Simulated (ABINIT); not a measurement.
# Barium (Im-3m): electron-phonon coupling, part 2 of 2

How strong is the electron-phonon coupling in Barium (Im-3m)?

ABINIT 10.8.3; DFT LDA, scalar-relativistic, plane waves, PseudoDojo norm-conserving pseudopotentials.

So far, electron-phonon coupling constant: step 10 (coupling on the Fermi surface) 0.599. Also logarithmic mean frequency weighted by the coupling (K): step 10 50.3. The relaxed cell has a = 4.769 Å (conventional setting).

The database entry behind the starting cell differs from later determinations by our own check (0.1 to 0.3 % short, probably kX units), so it need not match the best structure at ambient conditions.

### Step 11. Electron-phonon sums (continued)

Couplings of single modes at the solved wavevectors; frequencies and widths converted from Hartree. Mode couplings:

```
  q (fractions)  mode  frequency (cm⁻¹)  lambda  linewidth (GHz)
       0.25 0 0     1              17.9  0.1706             0.76
       0.25 0 0     2              36.9  0.0299             0.56
       0.25 0 0     3              54.9  0.0593             2.48
        0.5 0 0     1              23.5   1.071             8.16
        0.5 0 0     2              52.4  0.1288             4.89
        0.5 0 0     3              83.2  0.0085             0.81
    0.25 0.25 0     1              36.5  0.2039             3.75
    0.25 0.25 0     2              56.8  0.0761              3.4
    0.25 0.25 0     3              73.8  0.0619             4.68
 0.25 0.25 0.25     1              61.9   0.195            10.36
 0.25 0.25 0.25     2              61.9   0.195            10.36
 0.25 0.25 0.25     3              61.9   0.195            10.36
-0.25 0.25 0.25     1              51.4  0.0901             3.29
-0.25 0.25 0.25     2              52.4  0.0435             1.65
-0.25 0.25 0.25     3              52.4  0.0435             1.65
   0.5 0.5 0.25     1              46.9  0.0976             2.97
   0.5 0.5 0.25     2              63.6  0.0269             1.51
   0.5 0.5 0.25     3                78   0.023             1.94
    0.5 0.5 0.5     1              75.3  0.0614             4.81
    0.5 0.5 0.5     2              75.3  0.0614             4.81
    0.5 0.5 0.5     3              75.3  0.0614             4.81
```

ω_log is not in the output file: it is worked out here from the mode couplings with the weights of the stars. The run also writes an interpolated α²F; it is smeared by 3 meV, which distorts soft spectra, and is not used here.

λ sums to 0.36 on the q mesh, where the acoustic modes at Γ count as zero, against 0.60 by tetrahedra; the strongest single coupling, 1.1, is that of mode 1 at q = (0.5 0 0).

### Step 12. Coupling on the Fermi surface

The same sum with Gaussians of 0.27 eV shows how far λ hangs on the way of summing.

eph.abi reads:

```
# electron-phonon driver
optdriver 7
eph_task 1
getwfk_filepath "nscfo_WFK"
getddb_filepath "all_DDB"
getdvdb_filepath "all_DVDB"
ddb_ngqpt 4 4 4
eph_intmeth 1
eph_fsmear 0.01
eph_fsewin 0.15
symdynmat 0
dipdip 0
dipquad 0
quadquad 0
ph_ngqpt 12 12 12
ph_nqshift 1
ph_qshift 0.0 0.0 0.0
ph_intmeth 1
ph_smear 3.0 meV
ph_ndivsm 8
ph_nqpath 6
ph_qpath 
    0.0 0.0 0.0
    0.5 -0.5 0.5
    0.0 0.0 0.5
    0.0 0.0 0.0
    0.25 0.25 0.25
    0.5 -0.5 0.5
prtphdos 0

# basis, mesh and filling
ecut 21.5
ngkpt 16 16 16
nshiftk 1
shiftk 0.0 0.0 0.0
istwfk *1
occopt 7
tsmear 0.01
nband 11
nstep 100
diemac 1000000.0
prtebands 0
prtgsr 0

# cell and atoms
acell 3*1.0 Angstrom
rprim 
    -2.384610702 2.384610702 2.384610702
    2.384610702 -2.384610702 2.384610702
    2.384610702 2.384610702 -2.384610702
ntypat 1
znucl 56
natom 1
typat 1
xred 
    0.0 0.0 0.0
pp_dirpath "./pseudo"
pseudos "Ba.upf"
```

Command:

```bash
OMP_NUM_THREADS=1 mpirun -n 4 abinit eph.abi > eph.log
```

It took 91 s on 4 MPI ranks of Intel Xeon Platinum 8559C (Emerald Rapids), shared host; 6 min of CPU time.

This step gave:

```
electron-phonon coupling constant                   : 0.5126
logarithmic mean frequency weighted by the coupling : 51 K
```

Couplings of single modes at the solved wavevectors; frequencies and widths converted from Hartree. Mode couplings:

```
  q (fractions)  mode  frequency (cm⁻¹)  lambda  linewidth (GHz)
       0.25 0 0     1              17.9  0.3893             1.73
       0.25 0 0     2              36.9  0.0819             1.54
       0.25 0 0     3              54.9   0.079              3.3
        0.5 0 0     1              23.5    1.24             9.45
        0.5 0 0     2              52.4  0.1208             4.59
        0.5 0 0     3              83.2  0.0292              2.8
    0.25 0.25 0     1              36.5  0.3084             5.68
    0.25 0.25 0     2              56.8  0.1001             4.48
    0.25 0.25 0     3              73.8  0.0751             5.67
 0.25 0.25 0.25     1              61.9  0.1735             9.22
 0.25 0.25 0.25     2              61.9  0.1735             9.22
 0.25 0.25 0.25     3              61.9  0.1735             9.22
-0.25 0.25 0.25     1              51.4  0.1153             4.22
-0.25 0.25 0.25     2              52.4  0.0563             2.14
-0.25 0.25 0.25     3              52.4  0.0563             2.14
   0.5 0.5 0.25     1              46.9  0.2147             6.54
   0.5 0.5 0.25     2              63.6  0.0483             2.71
   0.5 0.5 0.25     3                78  0.0474                4
    0.5 0.5 0.5     1              75.3  0.0409             3.21
    0.5 0.5 0.5     2              75.3  0.0409             3.21
    0.5 0.5 0.5     3              75.3  0.0409             3.21
```

ω_log is not in the output file: it is worked out here from the mode couplings with the weights of the stars. The run also writes an interpolated α²F; it is smeared by 3 meV, which distorts soft spectra, and is not used here.

λ sums to 0.51 on the q mesh, where the acoustic modes at Γ count as zero, against 0.60 by tetrahedra; the strongest single coupling, 1.2, is that of mode 1 at q = (0.5 0 0).

### Step 13. The ways of summing compared

On a dense enough mesh, tetrahedra and narrow Gaussians give the same coupling.

λ by way of summing:

```
Fermi-surface sums  lambda (q mesh)  ω_log (K)  CPU time (s)
        tetrahedra           0.5994       50.3         172.2
 Gaussian 0.005 Ha           0.3556       52.5         388.4
  Gaussian 0.01 Ha           0.5126         51         362.4
```

An estimate of Tc was made after this but is left out: it hangs exponentially on λ, which these sums or this cell don't settle.

On the q mesh λ spans 0.36 to 0.60, so the value hangs on the way of summing and is not settled.

### Step 14. Summary of results

```yaml
space_group_after_relaxation: Im-3m
volume_per_atom: 54.2 Å³
q_mesh: 4×4×4
lowest_mode_on_the_q_mesh_acoustic_ones_at_the_zone_centre_apart: 17.9 cm⁻¹
zero_point_energy_per_atom: 9.8 meV
heat_capacity_at_300_k: 24.8 J/(mol atoms K)
vibrational_entropy_at_300_k: 61.0 J/(mol atoms K)
electron_phonon_coupling_constant: 0.599
logarithmic_mean_frequency_weighted_by_the_coupling: 50.3 K
density_of_states_at_the_fermi_level: 1.19 states/eV/cell
imaginary_modes_on_the_q_mesh: none
```

**Reading.** These meshes don't fix the electron-phonon coupling of Barium (Im-3m): λ on the q mesh runs from 0.36 to 0.60 with the way of summing. Barium (Im-3m) is dynamically stable on the 4×4×4 mesh; its spectrum reaches 83 cm⁻¹. These are harmonic frequencies at zero temperature: anharmonic shifts and linewidths and thermal expansion are left out. Spin-orbit coupling is left out, which can matter for the heavy elements here. In a metal the frequencies hang on the k mesh and the smearing, most of all near Kohn anomalies. The relaxed cell is 14 % smaller in volume than the measured one, and all results belong to that cell.

[Host names and launcher messages were left out of these logs when they were recorded.]

[Logs are printed without paths, hosts, clocks, repeated set-up lines and the standing remarks that a program may print on its own settings, such as how far it seeks lower states.]

[Hosts, paths, dates, database ids (printed as entryN), source tags and the programs' standing remarks are cut or masked in the printed files.]
